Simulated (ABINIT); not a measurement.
# A GW run on RbCl (Fm-3m) in ABINIT, with inputs changed, part 2 of 3

What do changed inputs do to GW on RbCl (Fm-3m)?

ABINIT 10.8.3; PBE and many-body steps on it, plane waves. Known limits of the many-body steps: not at the basis limit; no spin-orbit coupling.

So far. Step 3 (Base): The gap on the mesh goes from 5.00 eV to 7.86 eV, a correction of +2.85 eV. Step 5 (Broadening of the poles): Against G0W0 in ABINIT (4×4×4 mesh, 275 bands, screening to 217.7 eV, Godby-Needs plasmon pole), the gap moves by +0.000 eV.

### Step 6. Fewer bands in the self-energy

Level of this step: G0W0 on PBE, plane waves, norm-conserving pseudopotentials (ABINIT).

The input, run.abi:

```
acell 3*1.0 Angstrom
rprim 
  -0.000000000000 3.289500000000 3.289500000000
  3.289500000000 -0.000000000000 3.289500000000
  3.289500000000 3.289500000000 -0.000000000000
ntypat 2
znucl 37 17
natom 2
typat 1 2
xred 
  0.000000000000 0.000000000000 0.000000000000
  0.500000000000 0.500000000000 0.500000000000
pp_dirpath "pseudos"
pseudos "Rb.upf, Cl.upf"
ecut 25
ngkpt 4 4 4
nshiftk 1
shiftk 0 0 0
kptopt 1
chksymbreak 0
istwfk *1
occopt 1
irdwfk 1
optdriver 4
nband 14
gwcalctyp 0
ecutsigx 25
symsigma 1
nkptgw 1
kptgw 
  0.0000000000 0.0000000000 0.0000000000
bdgw 
  6 12
ecuteps 8
irdscr 1
ppmodel 1
indata_prefix "in"
outdata_prefix "out"
tmpdata_prefix "tmp"
```

Run with:

```sh
OMP_NUM_THREADS=1 mpirun -n 4 abinit run.abi > log
```

The program printed:

```text
.Version 10.8.3 of ABINIT. v10.8.2 released Aug 2026.

 Symmetries : space group Fm -3 m (#225); Bravais cF (face-center cubic)
[... echo of the input left out ...]
== DATASET  1 ==================================================================
-   mpi_nproc: 4, omp_nthreads: 1 (-1 if OMP is not activated)

--- !DatasetInfo
iteration_state: {dtset: 1, }
dimensions: {natom: 2, nkpt: 8, mband: 14, nsppol: 1, nspinor: 1, nspden: 1, mpw: 2884, }
cutoff_energies: {ecut:  25.0, pawecutdg:  -1.0, }
electrons: {nelect:   1.60000000E+01, charge:   0.00000000E+00, occopt:   1.00000000E+00, tsmear:   1.00000000E-02, }

 SIGMA: Calculation of the GW corrections

 Based on a program developped by R.W. Godby, V. Olevano, G. Onida, and L. Reining.
 Incorporated in ABINIT by V. Olevano, G.-M. Rignanese, and M. Torrent.
.Using double precision arithmetic ; gwpc =  8

[... cell and pseudopotentials left out ...]
--------------------------------------------------------------------------------

 ==== K-mesh for the wavefunctions ====
 Number of points in the irreducible wedge :     8
[... list of points left out ...]
 Together with 48 symmetry operations and time-reversal symmetry
 yields    64 points in the full Brillouin Zone.

 ==== Q-mesh for screening function ====
 Number of points in the irreducible wedge :     8
[... list of points left out ...]
 Together with 48 symmetry operations and time-reversal symmetry
 yields    64 points in the full Brillouin Zone.

 vcoul_init : cutoff-mode = AUXILIARY_FUNCTION
 q-points for optical limit:   1
     1)      0.000010    0.000020    0.000030
 setmesh: FFT mesh size selected  =    40x   40x   40
          total number of points  =        64000

 Number of electrons calculated from density =   16.0000; Expected =   16.0000
[...]
number of q-points in BZ                           64
 number of frequencies for dSigma/dE                 9
 frequency step for dSigma/dE [eV]                0.25
 number of omega for Sigma on real axis              0
 max omega for Sigma on real axis  [eV]           0.00
 zcut for avoiding poles [eV]                     0.10

 EPSILON^-1 parameters (SCR file):
 dimension of the eps^-1 matrix on file            531
 dimension of the eps^-1 matrix used               531
 number of plane-waves for wavefunctions          2837
 number of bands                                   275
 number of q-points in IBZ                           8
 number of frequencies                               2
 number of real frequencies                          1
 number of imag frequencies                          1

 matrix elements of self-energy operator (all in [eV])

 Perturbative Calculation

--- !SelfEnergy_ee
iteration_state: {dtset: 1, }
kpoint     : [   0.000,    0.000,    0.000, ]
spin       : 1
KS_gap     :    5.003
QP_gap     :    7.131
Delta_QP_KS:    2.128
data: !SigmaeeData |
     Band     E0 <VxcDFT>   SigX SigC(E0)      Z dSigC/dE  Sig(E)    E-E0       E
        6  -1.409 -14.024 -18.548   3.853   0.830  -0.205 -14.581  -0.557  -1.966
        7  -1.409 -14.024 -18.548   3.853   0.830  -0.205 -14.581  -0.557  -1.966
        8  -1.409 -14.024 -18.548   3.853   0.830  -0.205 -14.581  -0.557  -1.966
        9   3.594  -6.590  -3.001  -1.831   0.894  -0.119  -5.019   1.572   5.165
       10   6.578  -7.734  -3.429  -1.461   0.900  -0.111  -5.175   2.559   9.137
       11   6.578  -7.734  -3.429  -1.461   0.900  -0.111  -5.175   2.559   9.137
       12   6.578  -7.734  -3.429  -1.461   0.900  -0.111  -5.175   2.559   9.137

== END DATASET(S) ==============================================================
================================================================================

 -outvars: echo values of variables after computation  --------
           etotal      0.0000000000E+00
            nband          14
             nkpt           8
          spgroup         225
 [... the other variables as echoed above ...]

 Calculation completed.
```

The job ended after 4.7 s (4 MPI ranks of Arm Neoverse V2, shared host; peak memory 0.98 GiB).

This step gave:

* G0W0 gap on the points computed: 7.131 eV
* starting gap on the mesh: 5.003 eV
* k of the valence top: 0, 0, 0
* k of the conduction bottom: 0, 0, 0
* Z at the valence top: 0.83
* Z at the conduction bottom: 0.894
* least direct G0W0 gap on the computed points: 7.131 eV

### Step 7. Exchange cutoff

run.abi: that of step 6 with these lines changed.

```diff
@@ -24,5 +24,5 @@
 optdriver 4
-nband 14
+nband 275
 gwcalctyp 0
-ecutsigx 25
+ecutsigx 50
 symsigma 1
```

The program printed:

```text
.Version 10.8.3 of ABINIT. v10.8.2 released Aug 2026.

 Symmetries : space group Fm -3 m (#225); Bravais cF (face-center cubic)
[... echo of the input left out ...]
== DATASET  1 ==================================================================
-   mpi_nproc: 4, omp_nthreads: 1 (-1 if OMP is not activated)

--- !DatasetInfo
iteration_state: {dtset: 1, }
dimensions: {natom: 2, nkpt: 8, mband: 275, nsppol: 1, nspinor: 1, nspden: 1, mpw: 2884, }
cutoff_energies: {ecut:  25.0, pawecutdg:  -1.0, }
electrons: {nelect:   1.60000000E+01, charge:   0.00000000E+00, occopt:   1.00000000E+00, tsmear:   1.00000000E-02, }

 SIGMA: Calculation of the GW corrections

 Based on a program developped by R.W. Godby, V. Olevano, G. Onida, and L. Reining.
 Incorporated in ABINIT by V. Olevano, G.-M. Rignanese, and M. Torrent.
.Using double precision arithmetic ; gwpc =  8

[... cell and pseudopotentials left out ...]
--------------------------------------------------------------------------------

 ==== K-mesh for the wavefunctions ====
 Number of points in the irreducible wedge :     8
[... list of points left out ...]
 Together with 48 symmetry operations and time-reversal symmetry
 yields    64 points in the full Brillouin Zone.

 ==== Q-mesh for screening function ====
 Number of points in the irreducible wedge :     8
[... list of points left out ...]
 Together with 48 symmetry operations and time-reversal symmetry
 yields    64 points in the full Brillouin Zone.

 vcoul_init : cutoff-mode = AUXILIARY_FUNCTION
 q-points for optical limit:   1
     1)      0.000010    0.000020    0.000030
 setmesh: FFT mesh size selected  =    48x   48x   48
          total number of points  =       110592

 Number of electrons calculated from density =   16.0000; Expected =   16.0000
[...]
number of q-points in BZ                           64
 number of frequencies for dSigma/dE                 9
 frequency step for dSigma/dE [eV]                0.25
 number of omega for Sigma on real axis              0
 max omega for Sigma on real axis  [eV]           0.00
 zcut for avoiding poles [eV]                     0.10

 EPSILON^-1 parameters (SCR file):
 dimension of the eps^-1 matrix on file            531
 dimension of the eps^-1 matrix used               531
 number of plane-waves for wavefunctions          2837
 number of bands                                   275
 number of q-points in IBZ                           8
 number of frequencies                               2
 number of real frequencies                          1
 number of imag frequencies                          1

 matrix elements of self-energy operator (all in [eV])

 Perturbative Calculation

--- !SelfEnergy_ee
iteration_state: {dtset: 1, }
kpoint     : [   0.000,    0.000,    0.000, ]
spin       : 1
KS_gap     :    5.003
QP_gap     :    7.857
Delta_QP_KS:    2.855
data: !SigmaeeData |
     Band     E0 <VxcDFT>   SigX SigC(E0)      Z dSigC/dE  Sig(E)    E-E0       E
        6  -1.409 -14.024 -18.548   1.752   0.805  -0.242 -16.256  -2.231  -3.640
        7  -1.409 -14.024 -18.548   1.752   0.805  -0.242 -16.256  -2.231  -3.640
        8  -1.409 -14.024 -18.548   1.752   0.805  -0.242 -16.256  -2.231  -3.640
        9   3.594  -6.590  -3.001  -2.877   0.875  -0.143  -5.967   0.623   4.217
       10   6.578  -7.734  -3.429  -2.921   0.871  -0.148  -6.528   1.206   7.784
       11   6.578  -7.734  -3.429  -2.921   0.871  -0.148  -6.528   1.206   7.784
       12   6.578  -7.734  -3.429  -2.921   0.871  -0.148  -6.528   1.206   7.784

== END DATASET(S) ==============================================================
================================================================================

 -outvars: echo values of variables after computation  --------
           etotal      0.0000000000E+00
            nband         275
             nkpt           8
          spgroup         225
 [... the other variables as echoed above ...]

 Calculation completed.
```

Run time: 43 s. Hardware: 4 MPI ranks; peak memory 2.2 GiB.

Numbers from this step:

- G0W0 gap on the points computed: 7.857 eV
- starting gap on the mesh: 5.003 eV
- k of the valence top: 0, 0, 0
- k of the conduction bottom: 0, 0, 0
- Z at the valence top: 0.805
- Z at the conduction bottom: 0.875
- least direct G0W0 gap on the computed points: 7.857 eV

### Step 8. Smaller part of the screening matrix

run.abi: that of step 7 with these lines changed.

```diff
@@ -26,3 +26,3 @@
 gwcalctyp 0
-ecutsigx 50
+ecutsigx 25
 symsigma 1
@@ -33,3 +33,3 @@
   6 12
-ecuteps 8
+ecuteps 4
 irdscr 1
```

The program printed:

```text
.Version 10.8.3 of ABINIT. v10.8.2 released Aug 2026.

 Symmetries : space group Fm -3 m (#225); Bravais cF (face-center cubic)
[... echo of the input left out ...]
== DATASET  1 ==================================================================
-   mpi_nproc: 4, omp_nthreads: 1 (-1 if OMP is not activated)

--- !DatasetInfo
iteration_state: {dtset: 1, }
dimensions: {natom: 2, nkpt: 8, mband: 275, nsppol: 1, nspinor: 1, nspden: 1, mpw: 2884, }
cutoff_energies: {ecut:  25.0, pawecutdg:  -1.0, }
electrons: {nelect:   1.60000000E+01, charge:   0.00000000E+00, occopt:   1.00000000E+00, tsmear:   1.00000000E-02, }

 SIGMA: Calculation of the GW corrections

 Based on a program developped by R.W. Godby, V. Olevano, G. Onida, and L. Reining.
 Incorporated in ABINIT by V. Olevano, G.-M. Rignanese, and M. Torrent.
.Using double precision arithmetic ; gwpc =  8

[... cell and pseudopotentials left out ...]
--------------------------------------------------------------------------------

 ==== K-mesh for the wavefunctions ====
 Number of points in the irreducible wedge :     8
[... list of points left out ...]
 Together with 48 symmetry operations and time-reversal symmetry
 yields    64 points in the full Brillouin Zone.

 ==== Q-mesh for screening function ====
 Number of points in the irreducible wedge :     8
[... list of points left out ...]
 Together with 48 symmetry operations and time-reversal symmetry
 yields    64 points in the full Brillouin Zone.

 vcoul_init : cutoff-mode = AUXILIARY_FUNCTION
 q-points for optical limit:   1
     1)      0.000010    0.000020    0.000030
 setmesh: FFT mesh size selected  =    40x   40x   40
          total number of points  =        64000

 Number of electrons calculated from density =   16.0000; Expected =   16.0000
[...]
number of q-points in BZ                           64
 number of frequencies for dSigma/dE                 9
 frequency step for dSigma/dE [eV]                0.25
 number of omega for Sigma on real axis              0
 max omega for Sigma on real axis  [eV]           0.00
 zcut for avoiding poles [eV]                     0.10

 EPSILON^-1 parameters (SCR file):
 dimension of the eps^-1 matrix on file            531
 dimension of the eps^-1 matrix used               169
 number of plane-waves for wavefunctions          2837
 number of bands                                   275
 number of q-points in IBZ                           8
 number of frequencies                               2
 number of real frequencies                          1
 number of imag frequencies                          1

 matrix elements of self-energy operator (all in [eV])

 Perturbative Calculation

--- !SelfEnergy_ee
iteration_state: {dtset: 1, }
kpoint     : [   0.000,    0.000,    0.000, ]
spin       : 1
KS_gap     :    5.003
QP_gap     :    7.749
Delta_QP_KS:    2.747
data: !SigmaeeData |
     Band     E0 <VxcDFT>   SigX SigC(E0)      Z dSigC/dE  Sig(E)    E-E0       E
        6  -1.409 -14.024 -18.548   1.930   0.809  -0.235 -16.124  -2.099  -3.508
        7  -1.409 -14.024 -18.548   1.930   0.809  -0.235 -16.124  -2.099  -3.508
        8  -1.409 -14.024 -18.548   1.930   0.809  -0.235 -16.124  -2.099  -3.508
        9   3.594  -6.590  -3.001  -2.850   0.876  -0.142  -5.943   0.647   4.241
       10   6.578  -7.734  -3.429  -2.914   0.872  -0.147  -6.521   1.213   7.791
       11   6.578  -7.734  -3.429  -2.914   0.872  -0.147  -6.521   1.213   7.791
       12   6.578  -7.734  -3.429  -2.914   0.872  -0.147  -6.521   1.213   7.791

== END DATASET(S) ==============================================================
================================================================================

 -outvars: echo values of variables after computation  --------
           etotal      0.0000000000E+00
            nband         275
             nkpt           8
          spgroup         225
 [... the other variables as echoed above ...]

 Calculation completed.
```

Elapsed: 7 s, on 4 MPI ranks; peak memory 1 GiB; 28 s of CPU time.

This step gave:

| Property | Result |
| --- | --- |
| G0W0 gap on the points computed | 7.749 eV |
| starting gap on the mesh | 5.003 eV |
| k of the valence top | 0, 0, 0 |
| k of the conduction bottom | 0, 0, 0 |
| Z at the valence top | 0.809 |
| Z at the conduction bottom | 0.876 |
| least direct G0W0 gap on the computed points | 7.749 eV |

### Step 9. More bands than the file holds

run.abi: that of step 8 with these lines changed.

```diff
@@ -24,3 +24,3 @@
 optdriver 4
-nband 275
+nband 825
 gwcalctyp 0
@@ -33,3 +33,3 @@
   6 12
-ecuteps 4
+ecuteps 8
 irdscr 1
```

The program printed:

```text
.Version 10.8.3 of ABINIT. v10.8.2 released Aug 2026.

 Symmetries : space group Fm -3 m (#225); Bravais cF (face-center cubic)
================================================================================
 Values of the parameters that define the memory need of the present run
     intxc =       0    ionmov =       0      iscf =       7    lmnmax =       6
     lnmax =       6     mgfft =      40  mpssoang =       3    mqgrid =    3001
     natom =       2  nloc_mem =       1    nspden =       1   nspinor =       1
    nsppol =       1      nsym =      48    n1xccc =    2501    ntypat =       2
    occopt =       1   xclevel =       2
-    mband =         825        mffmem =           1         mkmem =           2
       mpw =        2884          nfft =       64000          nkpt =           8
================================================================================
  Rough estimation (10% accuracy) of disk space for files :
================================================================================

--------------------------------------------------------------------------------
------------- Echo of variables that govern the present computation ------------
--------------------------------------------------------------------------------
 -outvars: echo values of preprocessed input variables --------
            acell      1.8897261259E+00  1.8897261259E+00  1.8897261259E+00 Bohr

             bdgw           6      12
      chksymbreak           0
             ecut      2.50000000E+01 Hartree
          ecuteps      8.00000000E+00 Hartree
         ecutsigx      2.50000000E+01 Hartree
          ecutwfn      2.50000000E+01 Hartree
-          fftalg         312
           irdscr           1
           irdwfk           1

              ixc     -101130
[...]
SIGMA: Calculation of the GW corrections

 Based on a program developped by R.W. Godby, V. Olevano, G. Onida, and L. Reining.
 Incorporated in ABINIT by V. Olevano, G.-M. Rignanese, and M. Torrent.
.Using double precision arithmetic ; gwpc =  8

 Real(R)+Recip(G) space primitive vectors, cartesian coordinates (Bohr,Bohr^-1):
 R(1)=  0.0000000  6.2162541  6.2162541  G(1)= -0.0804343  0.0804343  0.0804343
 R(2)=  6.2162541  0.0000000  6.2162541  G(2)=  0.0804343 -0.0804343  0.0804343
 R(3)=  6.2162541  6.2162541  0.0000000  G(3)=  0.0804343  0.0804343 -0.0804343
 Unit cell volume ucvol=  4.8041468E+02 bohr^3
 Angles (23,13,12)=  6.00000000E+01  6.00000000E+01  6.00000000E+01 degrees

--- Pseudopotential description ------------------------------------------------
- Rb Generated using ONCVPSP code by D. R. Hamann
- 37.00000   9.00000  171031                  znucl, zion, pspdat
12 -101130 2 -1 2308                          pspcod,pspxc,lmax,lloc,mmax
     nproj     2     2     2
  pspatm : epsatm=   34.45470878
         --- l  ekb(1:nproj) -->
[...]
pspatm: atomic psp has been read  and splines computed

- Cl Generated using ONCVPSP code by D. R. Hamann
- 17.00000   7.00000  171031                  znucl, zion, pspdat
12 -101130 2 -1 1028                          pspcod,pspxc,lmax,lloc,mmax
     nproj     2     2     2
  pspatm : epsatm=    9.12776517
         --- l  ekb(1:nproj) -->
[...]
1    3.821713    1.107519
             2   -2.938609   -0.805455
 pspatm: atomic psp has been read  and splines computed

   6.97319583E+02                                ecore*ucvol(ha*bohr**3)
--------------------------------------------------------------------------------

--- !ERROR
message: |
    Number of bands stored WFK file is less than required.
    WFK mband: 283, self-energy nband: 825

--- !ERROR
message: |
    Number of bands stored WFK file is less than required.
    WFK mband: 283, self-energy nband: 825

--- from the log ---
Number of bands stored WFK file is less than required.
    WFK mband: 283, self-energy nband: 825
```

The job ended after 1.7 s (4 MPI ranks; peak memory 0.06 GiB).

The run stopped with an error after 1.7 s.

The program's words: Number of bands stored WFK file is less than required. WFK mband: 283, self-energy nband: 825

The fault put into this input: more bands than the file holds.

(Part 2 of 3 ends here.)

[Paths, hosts, dates, memory and timing lines, banners, echoed tables and standing remarks are left out of the program output.]

[Logs are printed without paths, hosts, clocks, repeated set-up lines and the standing remarks that a program may print on its own settings, such as how far it seeks lower states.]

[Runs of the session that timed out or met a known fault of the program may be left out.]

[Hosts, paths, dates, database ids (printed as entryN), source tags and the programs' standing remarks are cut or masked in the printed files.]

[G0W0 gaps are taken among the corrected bands and points alone; a level outside them can change the order at an edge.]

[Where the unnamed code stands beside ABINIT at settings called matched, ABINIT's density can come from a denser mesh and the files from another edition; pairs whose starting gaps differed by over 0.03 eV were left out, so agreement reads better than it is.]
